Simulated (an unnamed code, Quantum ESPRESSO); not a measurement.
# H4C (I-43m): phonons by level of theory, part 2 of 4

Wanted: the same phonon run on H4C (I-43m) at several levels.

Quantum ESPRESSO 7.5; DFT LDA, scalar-relativistic, plane waves, JTH PAW pseudopotentials.

So far. Step 2 (A probe with smearing): A gap of 7.3 eV opens on this mesh, so the crystal is taken as an insulator; the start stands at 0.57 GPa. Step 4 (Self-consistent run for the response): The cell stands at -0.11 GPa, close enough for phonons. The relaxed cell has a = 4.253 Å (conventional setting).

### 5. Linear response at Γ

At q = 0 one unit cell holds all displacements; symmetry groups them into irreducible representations that are solved one by one. The response to a field gives ε∞ and the Born charges, which polar modes need.

Contents of ph.in:

```
phonons
&INPUTPH
  prefix = 'x'
  outdir = './tmp'
  fildyn = 'g.dyn'
  tr2_ph = 1.0d-18
  epsil  = .true.
/
0.000000000 0.000000000 0.000000000
```

The run is started by

```console
$ OMP_NUM_THREADS=1 mpirun -n 4 ph.x -nk 4 -in ph.in > ph.out
```

What it wrote:

```text
[banners, grids, parts of the stress and lines that vanish by symmetry left out]
[banner, memory and clock lines left out]
Program PHONON v.7.5

     ./tmp/x.save/

     file H.upf: wavefunction(s)  1S 0S 0P renormalized
     file C.upf: wavefunction(s)  0S 2P 0P renormalized

     IMPORTANT: XC functional enforced from input :
     Exchange-correlation= PW
                           (   1   4   0   0   0   0   0)
     Any further DFT definition will be discarded
     Please, verify this is what you really want

     G-vector sticks info

     Check: negative core charge=   -0.000021
     Reading collected, re-writing distributed wavefunctions in ./tmp/

     Number and degeneracy of irreps per q-point
       N         xq(1)         xq(2)         xq(3)   N irreps
       1   0.000000000   0.000000000   0.000000000       6
        1   2   3   3   3   3

     Calculation of q =    0.0000000   0.0000000   0.0000000

     phonons

     bravais-lattice index     =            0
     lattice parameter (alat)  =       6.9598  a.u.
     unit-cell volume          =     259.5196 (a.u.)^3
     number of atoms/cell      =            5
     number of atomic types    =            2
     kinetic-energy cut-off    =      50.0000  Ry
     charge density cut-off    =     250.0000  Ry
     convergence threshold     =      1.0E-18
     beta                      =       0.7000
     number of iterations used =            4
     Exchange-correlation= PW
                           (   1   4   0   0   0   0   0)

     celldm(1)=    6.95981  celldm(2)=    0.00000  celldm(3)=    0.00000
     celldm(4)=    0.00000  celldm(5)=    0.00000  celldm(6)=    0.00000

     crystal axes: (cart. coord. in units of alat)
               a(1) = (  0.5774  0.5774  0.5774 )
               a(2) = ( -0.5774  0.5774  0.5774 )
               a(3) = ( -0.5774 -0.5774  0.5774 )

     reciprocal axes: (cart. coord. in units 2 pi/alat)
               b(1) = (  0.8660  0.0000  0.8660 )
               b(2) = ( -0.8660  0.8660  0.0000 )
               b(3) = (  0.0000 -0.8660  0.8660 )

     Atoms inside the unit cell:

     Cartesian axes

     site n.  atom      mass           positions (alat units)
        1  H       1.0080   tau(    1) = (   -0.17248   -0.17248    0.17248  )
        2  H       1.0080   tau(    2) = (   -0.40487    0.40487    0.40487  )
        3  H       1.0080   tau(    3) = (   -0.17248    0.17248    0.98222  )
        4  H       1.0080   tau(    4) = (    0.17248    0.17248    0.17248  )
        5  C      12.0110   tau(    5) = (    0.00000    0.00000    0.00000  )

     Computing dynamical matrix for
                    q = (   0.0000000   0.0000000   0.0000000 )

     25 Sym.Ops. (with q -> -q+G )

     G cutoff =  306.7432  (  17357 G-vectors)     FFT grid: ( 36, 36, 36)
     G cutoff =  245.3946  (  12479 G-vectors)  smooth grid: ( 32, 32, 32)
     number of k points=    29
                       cart. coord. in units 2pi/alat
        k(    1) = (   0.0000000   0.0000000   0.0000000), wk =   0.0039062
        k(    2) = (   0.0000000  -0.1082532   0.1082532), wk =   0.0468750
        k(    3) = (   0.0000000  -0.2165064   0.2165064), wk =   0.0468750
        [... further k-points left out ...]

     PseudoPot. # 1 for H  read from file:
     ./pseudo/H.upf
     Pseudo is Projector augmented-wave + core cor, Zval =  1.0
     Shape of augmentation charge: SINC**2
     Using radial grid of  777 points,  3 beta functions with:
                l(1) =   0
                l(2) =   0
                l(3) =   1
     Q(r) pseudized with 0 coefficients

     PseudoPot. # 2 for C  read from file:
     ./pseudo/C.upf
     Pseudo is Projector augmented-wave + core cor, Zval =  4.0
     Shape of augmentation charge: SINC**2
     Using radial grid of  920 points,  4 beta functions with:
                l(1) =   0
                l(2) =   0
                l(3) =   1
                l(4) =   1
     Q(r) pseudized with 0 coefficients

     Mode symmetry, T_d (-43m)  point group:

     Electric field:
     Dielectric constant
     Born effective charges as d Force / d E

     Atomic displacements:
     There are    6 irreducible representations

     Representation     1      1 modes -  To be done

     Representation     2      2 modes -  To be done

     Representation     3      3 modes -  To be done

     Representation     4      3 modes -  To be done

     Representation     5      3 modes -  To be done

     Representation     6      3 modes -  To be done

     Alpha used in Ewald sum =   2.6000

     Electric Fields Calculation

      thresh= 1.000E-02 alpha_mix =  0.700 |ddv_scf|^2 =  7.048E-08

      thresh= 2.655E-05 alpha_mix =  0.700 |ddv_scf|^2 =  1.230E-09

      thresh= 3.507E-06 alpha_mix =  0.700 |ddv_scf|^2 =  4.006E-11

      thresh= 6.329E-07 alpha_mix =  0.700 |ddv_scf|^2 =  4.883E-13

      thresh= 6.988E-08 alpha_mix =  0.700 |ddv_scf|^2 =  9.349E-15

      thresh= 9.669E-09 alpha_mix =  0.700 |ddv_scf|^2 =  1.788E-18

      thresh= 1.337E-10 alpha_mix =  0.700 |ddv_scf|^2 =  1.434E-19

     End of electric fields calculation

          Dielectric constant in cartesian axis

          (       2.202289565       0.000000000      -0.000000000 )
          (       0.000000000       2.202289565       0.000000000 )
          (      -0.000000000       0.000000000       2.202289565 )

          Effective charges (d Force / dE) in cartesian axis without acoustic sum rule applied (asr)

           atom    1  H     Mean Z*:        0.06516
      Ex  (        0.06516       -0.03772        0.03772 )
      Ey  (       -0.03772        0.06516        0.03772 )
      Ez  (        0.03772        0.03772        0.06516 )
           atom    2  H     Mean Z*:        0.06516
      Ex  (        0.06516        0.03772        0.03772 )
      Ey  (        0.03772        0.06516       -0.03772 )
      Ez  (        0.03772       -0.03772        0.06516 )
           atom    3  H     Mean Z*:        0.06516
      Ex  (        0.06516        0.03772       -0.03772 )
      Ey  (        0.03772        0.06516        0.03772 )
      Ez  (       -0.03772        0.03772        0.06516 )
           atom    4  H     Mean Z*:        0.06516
      Ex  (        0.06516       -0.03772       -0.03772 )
      Ey  (       -0.03772        0.06516       -0.03772 )
      Ez  (       -0.03772       -0.03772        0.06516 )
           atom    5  C     Mean Z*:       -0.25961
      Ex  (       -0.25961       -0.00000        0.00000 )
      Ey  (       -0.00000       -0.25961       -0.00000 )
      Ez  (        0.00000       -0.00000       -0.25961 )

          Effective charges Sum: Mean:        0.00101
              0.00101       -0.00000        0.00000
             -0.00000        0.00101       -0.00000
              0.00000       -0.00000        0.00101

          Effective charges (d Force / dE) in cartesian axis with asr applied:
           atom    1  H     Mean Z*:        0.06495
      E*x (        0.06495       -0.03772        0.03772 )
      E*y (       -0.03772        0.06495        0.03772 )
      E*z (        0.03772        0.03772        0.06495 )
           atom    2  H     Mean Z*:        0.06495
      E*x (        0.06495        0.03772        0.03772 )
      E*y (        0.03772        0.06495       -0.03772 )
      E*z (        0.03772       -0.03772        0.06495 )
           atom    3  H     Mean Z*:        0.06495
      E*x (        0.06495        0.03772       -0.03772 )
      E*y (        0.03772        0.06495        0.03772 )
      E*z (       -0.03772        0.03772        0.06495 )
           atom    4  H     Mean Z*:        0.06495
      E*x (        0.06495       -0.03772       -0.03772 )
      E*y (       -0.03772        0.06495       -0.03772 )
      E*z (       -0.03772       -0.03772        0.06495 )
           atom    5  C     Mean Z*:       -0.25981
      E*x (       -0.25981       -0.00000        0.00000 )
      E*y (       -0.00000       -0.25981       -0.00000 )
      E*z (        0.00000       -0.00000       -0.25981 )

     Representation #   1 mode #   1

     Self-consistent Calculation

      thresh= 1.000E-02 alpha_mix =  0.700 |ddv_scf|^2 =  9.363E-07

      thresh= 9.676E-05 alpha_mix =  0.700 |ddv_scf|^2 =  4.482E-07

      thresh= 6.695E-05 alpha_mix =  0.700 |ddv_scf|^2 =  4.590E-10

      thresh= 2.142E-06 alpha_mix =  0.700 |ddv_scf|^2 =  2.253E-12

      thresh= 1.501E-07 alpha_mix =  0.700 |ddv_scf|^2 =  5.053E-14

      thresh= 2.248E-08 alpha_mix =  0.700 |ddv_scf|^2 =  6.869E-17

      thresh= 8.288E-10 alpha_mix =  0.700 |ddv_scf|^2 =  1.516E-19

     End of self-consistent calculation

     Convergence has been achieved

     Representation #   2 modes #   2   3

     Self-consistent Calculation

[...]
End of self-consistent calculation

     Convergence has been achieved

     Representation #   3 modes #   4   5   6

     Self-consistent Calculation

[...]
End of self-consistent calculation

     Convergence has been achieved

     Representation #   4 modes #   7   8   9

     Self-consistent Calculation

[...]
End of self-consistent calculation

     Convergence has been achieved

     Representation #   5 modes #  10  11  12

     Self-consistent Calculation

[...]
End of self-consistent calculation

     Convergence has been achieved

     Representation #   6 modes #  13  14  15

     Self-consistent Calculation

      thresh= 1.000E-02 alpha_mix =  0.700 |ddv_scf|^2 =  1.524E-08

      thresh= 1.234E-05 alpha_mix =  0.700 |ddv_scf|^2 =  2.159E-10

      thresh= 1.469E-06 alpha_mix =  0.700 |ddv_scf|^2 =  2.350E-12

      thresh= 1.533E-07 alpha_mix =  0.700 |ddv_scf|^2 =  6.810E-14

      thresh= 2.610E-08 alpha_mix =  0.700 |ddv_scf|^2 =  4.033E-16

      thresh= 2.008E-09 alpha_mix =  0.700 |ddv_scf|^2 =  1.466E-18

      thresh= 1.211E-10 alpha_mix =  0.700 |ddv_scf|^2 =  9.797E-20

     End of self-consistent calculation

     Convergence has been achieved

     Number of q in the star =    1
     List of q in the star:
          1   0.000000000   0.000000000   0.000000000

          Dielectric constant in cartesian axis

          (       2.202289565       0.000000000      -0.000000000 )
          (       0.000000000       2.202289565       0.000000000 )
          (      -0.000000000       0.000000000       2.202289565 )

          Effective charges (d Force / dE) in cartesian axis without acoustic sum rule applied (asr)

           atom    1  H     Mean Z*:        0.06516
      Ex  (        0.06516       -0.03772        0.03772 )
      Ey  (       -0.03772        0.06516        0.03772 )
      Ez  (        0.03772        0.03772        0.06516 )
           atom    2  H     Mean Z*:        0.06516
      Ex  (        0.06516        0.03772        0.03772 )
      Ey  (        0.03772        0.06516       -0.03772 )
      Ez  (        0.03772       -0.03772        0.06516 )
           atom    3  H     Mean Z*:        0.06516
      Ex  (        0.06516        0.03772       -0.03772 )
      Ey  (        0.03772        0.06516        0.03772 )
      Ez  (       -0.03772        0.03772        0.06516 )
           atom    4  H     Mean Z*:        0.06516
      Ex  (        0.06516       -0.03772       -0.03772 )
      Ey  (       -0.03772        0.06516       -0.03772 )
      Ez  (       -0.03772       -0.03772        0.06516 )
           atom    5  C     Mean Z*:       -0.25961
      Ex  (       -0.25961       -0.00000        0.00000 )
      Ey  (       -0.00000       -0.25961       -0.00000 )
      Ez  (        0.00000       -0.00000       -0.25961 )

          Effective charges Sum: Mean:        0.00101
              0.00101       -0.00000        0.00000
             -0.00000        0.00101       -0.00000
              0.00000       -0.00000        0.00101

          Effective charges (d Force / dE) in cartesian axis with asr applied:
           atom    1  H     Mean Z*:        0.06495
      E*x (        0.06495       -0.03772        0.03772 )
      E*y (       -0.03772        0.06495        0.03772 )
      E*z (        0.03772        0.03772        0.06495 )
           atom    2  H     Mean Z*:        0.06495
      E*x (        0.06495        0.03772        0.03772 )
      E*y (        0.03772        0.06495       -0.03772 )
      E*z (        0.03772       -0.03772        0.06495 )
           atom    3  H     Mean Z*:        0.06495
      E*x (        0.06495        0.03772       -0.03772 )
      E*y (        0.03772        0.06495        0.03772 )
      E*z (       -0.03772        0.03772        0.06495 )
           atom    4  H     Mean Z*:        0.06495
      E*x (        0.06495       -0.03772       -0.03772 )
      E*y (       -0.03772        0.06495       -0.03772 )
      E*z (       -0.03772       -0.03772        0.06495 )
           atom    5  C     Mean Z*:       -0.25981
      E*x (       -0.25981       -0.00000        0.00000 )
      E*y (       -0.00000       -0.25981       -0.00000 )
      E*z (        0.00000       -0.00000       -0.25981 )

     Diagonalizing the dynamical matrix

     q = (    0.000000000   0.000000000   0.000000000 )

 **************************************************************************
     freq (    1) =       0.278702 [THz] =       9.296509 [cm-1]
     freq (    2) =       0.278702 [THz] =       9.296509 [cm-1]
     freq (    3) =       0.278702 [THz] =       9.296509 [cm-1]
     freq (    4) =       6.204375 [THz] =     206.955667 [cm-1]
     freq (    5) =       6.204375 [THz] =     206.955667 [cm-1]
     freq (    6) =       6.204375 [THz] =     206.955667 [cm-1]
     freq (    7) =      37.049922 [THz] =    1235.852380 [cm-1]
     freq (    8) =      37.049922 [THz] =    1235.852380 [cm-1]
     freq (    9) =      37.049922 [THz] =    1235.852380 [cm-1]
     freq (   10) =      43.014036 [THz] =    1434.793791 [cm-1]
     freq (   11) =      43.014036 [THz] =    1434.793791 [cm-1]
     freq (   12) =      87.391314 [THz] =    2915.060468 [cm-1]
     freq (   13) =      91.621601 [THz] =    3056.167650 [cm-1]
     freq (   14) =      91.621601 [THz] =    3056.167650 [cm-1]
     freq (   15) =      91.621601 [THz] =    3056.167650 [cm-1]
 **************************************************************************

     Mode symmetry, T_d (-43m)  point group:

     freq (   1-   3) =          9.3  [cm-1]   --> T_2  G_15 P_4   I+R
     freq (   4-   6) =        207.0  [cm-1]   --> T_1  G_25 P_5
     freq (   7-   9) =       1235.9  [cm-1]   --> T_2  G_15 P_4   I+R
     freq (  10-  11) =       1434.8  [cm-1]   --> E    G_12 P_3   R
     freq (  12-  12) =       2915.1  [cm-1]   --> A_1  G_1  P_1   R
     freq (  13-  15) =       3056.2  [cm-1]   --> T_2  G_15 P_4   I+R
```

Numbers from this step:

| Item | Value |
| --- | --- |
| miss of the charge sum rule | 0.001030 e |
| largest acoustic frequency at the zone centre before the sum rule | 9.3 cm⁻¹ |
| highest optical zone-centre mode (no LO-TO term) | 3056 cm⁻¹ |
| lowest optical zone-centre mode | 207.0 cm⁻¹ |
| mean high-frequency dielectric constant | 2.202 |
| largest Born charge in size (third of the trace) | 0.2596 e |

Optical modes; normalised displacements of the dynamical-matrix file. The modes at Γ (shares of kinetic energy by element, %):

```
mode  frequency (cm⁻¹)  symmetry  H %  C %
   1             207.0        T1  100    0
   2             207.0        T1  100    0
   3             207.0        T1  100    0
   4            1235.9        T2   84   16
   5            1235.9        T2   84   16
   6            1235.9        T2   84   16
   7            1434.8         E  100    0
   8            1434.8         E  100    0
   9            2915.1        A1  100    0
  10            3056.2        T2   91    9
  11            3056.2        T2   91    9
  12            3056.2        T2   91    9
```

Displacements in mode 2 (207.0 cm⁻¹), the largest set to 1:
```
H1   0.40  0.60  1.00
H2  -0.97 -0.60 -0.37
H3  -0.40 -0.03  0.37
H4   0.97  0.03 -1.00
C5   0.00  0.00  0.00
```

Displacements in mode 10 (3056.2 cm⁻¹), the largest set to 1:
```
H1  -0.59 -0.56  0.62
H2   0.62 -0.57 -0.59
H3   0.21 -0.16  0.21
H4  -1.00 -0.97 -1.00
C5   0.06  0.19  0.06
```

Born charge (rows field, columns displacement), before the sum rule (e), principal values of the symmetric part by kind of site:

```
atom  atoms with these values      low   middle     high     mean
  H1                        4  -0.0102   0.1029   0.1029   0.0652
  C5                        1  -0.2596  -0.2596  -0.2596  -0.2596
```

In full for H1:

```
 0.0652 -0.0377  0.0377
-0.0377  0.0652  0.0377
 0.0377  0.0377  0.0652
```

High-frequency dielectric tensor:

```
2.20 0.00 0.00
0.00 2.20 0.00
0.00 0.00 2.20
```

The acoustic modes at Γ come out as far as 9.3 cm⁻¹ from zero, where they should vanish, a small numerical error; the Born charges miss their sum rule by 0.0010 e, which is good.

### 6. Modes with the sum rule

A rigid shift of the crystal must cost nothing, but grids and finite bases break this; the acoustic sum rule is imposed before the matrix is diagonalised again. With Born charges the intensities follow, and the static dielectric tensor.

Contents of dynmat.in:

```
&INPUT
  fildyn = 'g.dyn'
  asr    = 'simple'
  lperm  = .true.
/
```

The run is started by

```console
$ dynmat.x -in dynmat.in > dynmat.out
```

What it wrote:

```text
[banner, memory and clock lines left out]
Program DYNMAT v.7.5

     Reading Dynamical Matrix from file g.dyn
     ...Force constants read
     ...epsilon and Z* read
     A direction for q was not specified:TO-LO splitting will be absent

     Polarizability (A^3 units)
     multiply by 0.713897 for Clausius-Mossotti correction
         3.679365    0.000000   -0.000000
         0.000000    3.679365    0.000000
        -0.000000    0.000000    3.679365

     IR activities are in (D/A)^2/amu units

# mode   [cm-1]    [THz]      IR
    1     -0.00   -0.0000    0.0000
    2     -0.00   -0.0000    0.0000
    3      0.00    0.0000    0.0000
    4    206.96    6.2044    0.0000
    5    206.96    6.2044    0.0000
    6    206.96    6.2044    0.0000
    7   1235.85   37.0497    0.7757
    8   1235.85   37.0497    0.7757
    9   1235.85   37.0497    0.7757
   10   1434.79   43.0140    0.0000
   11   1434.79   43.0140    0.0000
   12   2915.06   87.3913    0.0000
   13   3056.17   91.6215    0.0007
   14   3056.17   91.6215    0.0007
   15   3056.17   91.6215    0.0007

Electronic dielectric permittivity tensor (relative, adimensional)
         2.202290    0.000000   -0.000000
         0.000000    2.202290    0.000000
        -0.000000    0.000000    2.202290

 ... with zone-center polar mode contributions
         2.230462    0.000000    0.000000
         0.000000    2.230462    0.000000
         0.000000    0.000000    2.230462

[end of the log left out, with the tail of the file of modes that dynmat.x writes under the same name]
```

Numbers from this step:

```
mean static dielectric constant : 2.231
```

Zone-centre frequencies as printed; negative means imaginary. Modes:

```
mode  frequency (cm⁻¹)
   1                 0
   2                 0
   3                 0
   4               207
   5               207
   6               207
   7              1236
   8              1236
   9              1236
  10              1435
  11              1435
  12              2915
  13              3056
  14              3056
  15              3056
```

Degenerate modes summed, no LO-TO term. Lines of the infrared spectrum (strongest = 100):

```
position (cm⁻¹)  lines merged  label  IR intensity, relative
            207             3     T1                     0.0
           1236             3     T2                     100
           1435             2      E                     0.0
           2915             1     A1                     0.0
           3056             3     T2                     0.1
```

Static dielectric tensor (ions relaxed, fixed cell):

```
2.23 0.00 0.00
0.00 2.23 0.00
0.00 0.00 2.23
```

The rule moves no optical mode by more than 0.1 cm⁻¹.

[end of part 2 of 4]

[Host names and launcher messages were left out of these logs when they were recorded.]

[Logs are printed without paths, hosts, clocks, repeated set-up lines and the standing remarks that a program may print on its own settings, such as how far it seeks lower states.]

[Hosts, paths, dates, database ids (printed as entryN), source tags and the programs' standing remarks are cut or masked in the printed files.]
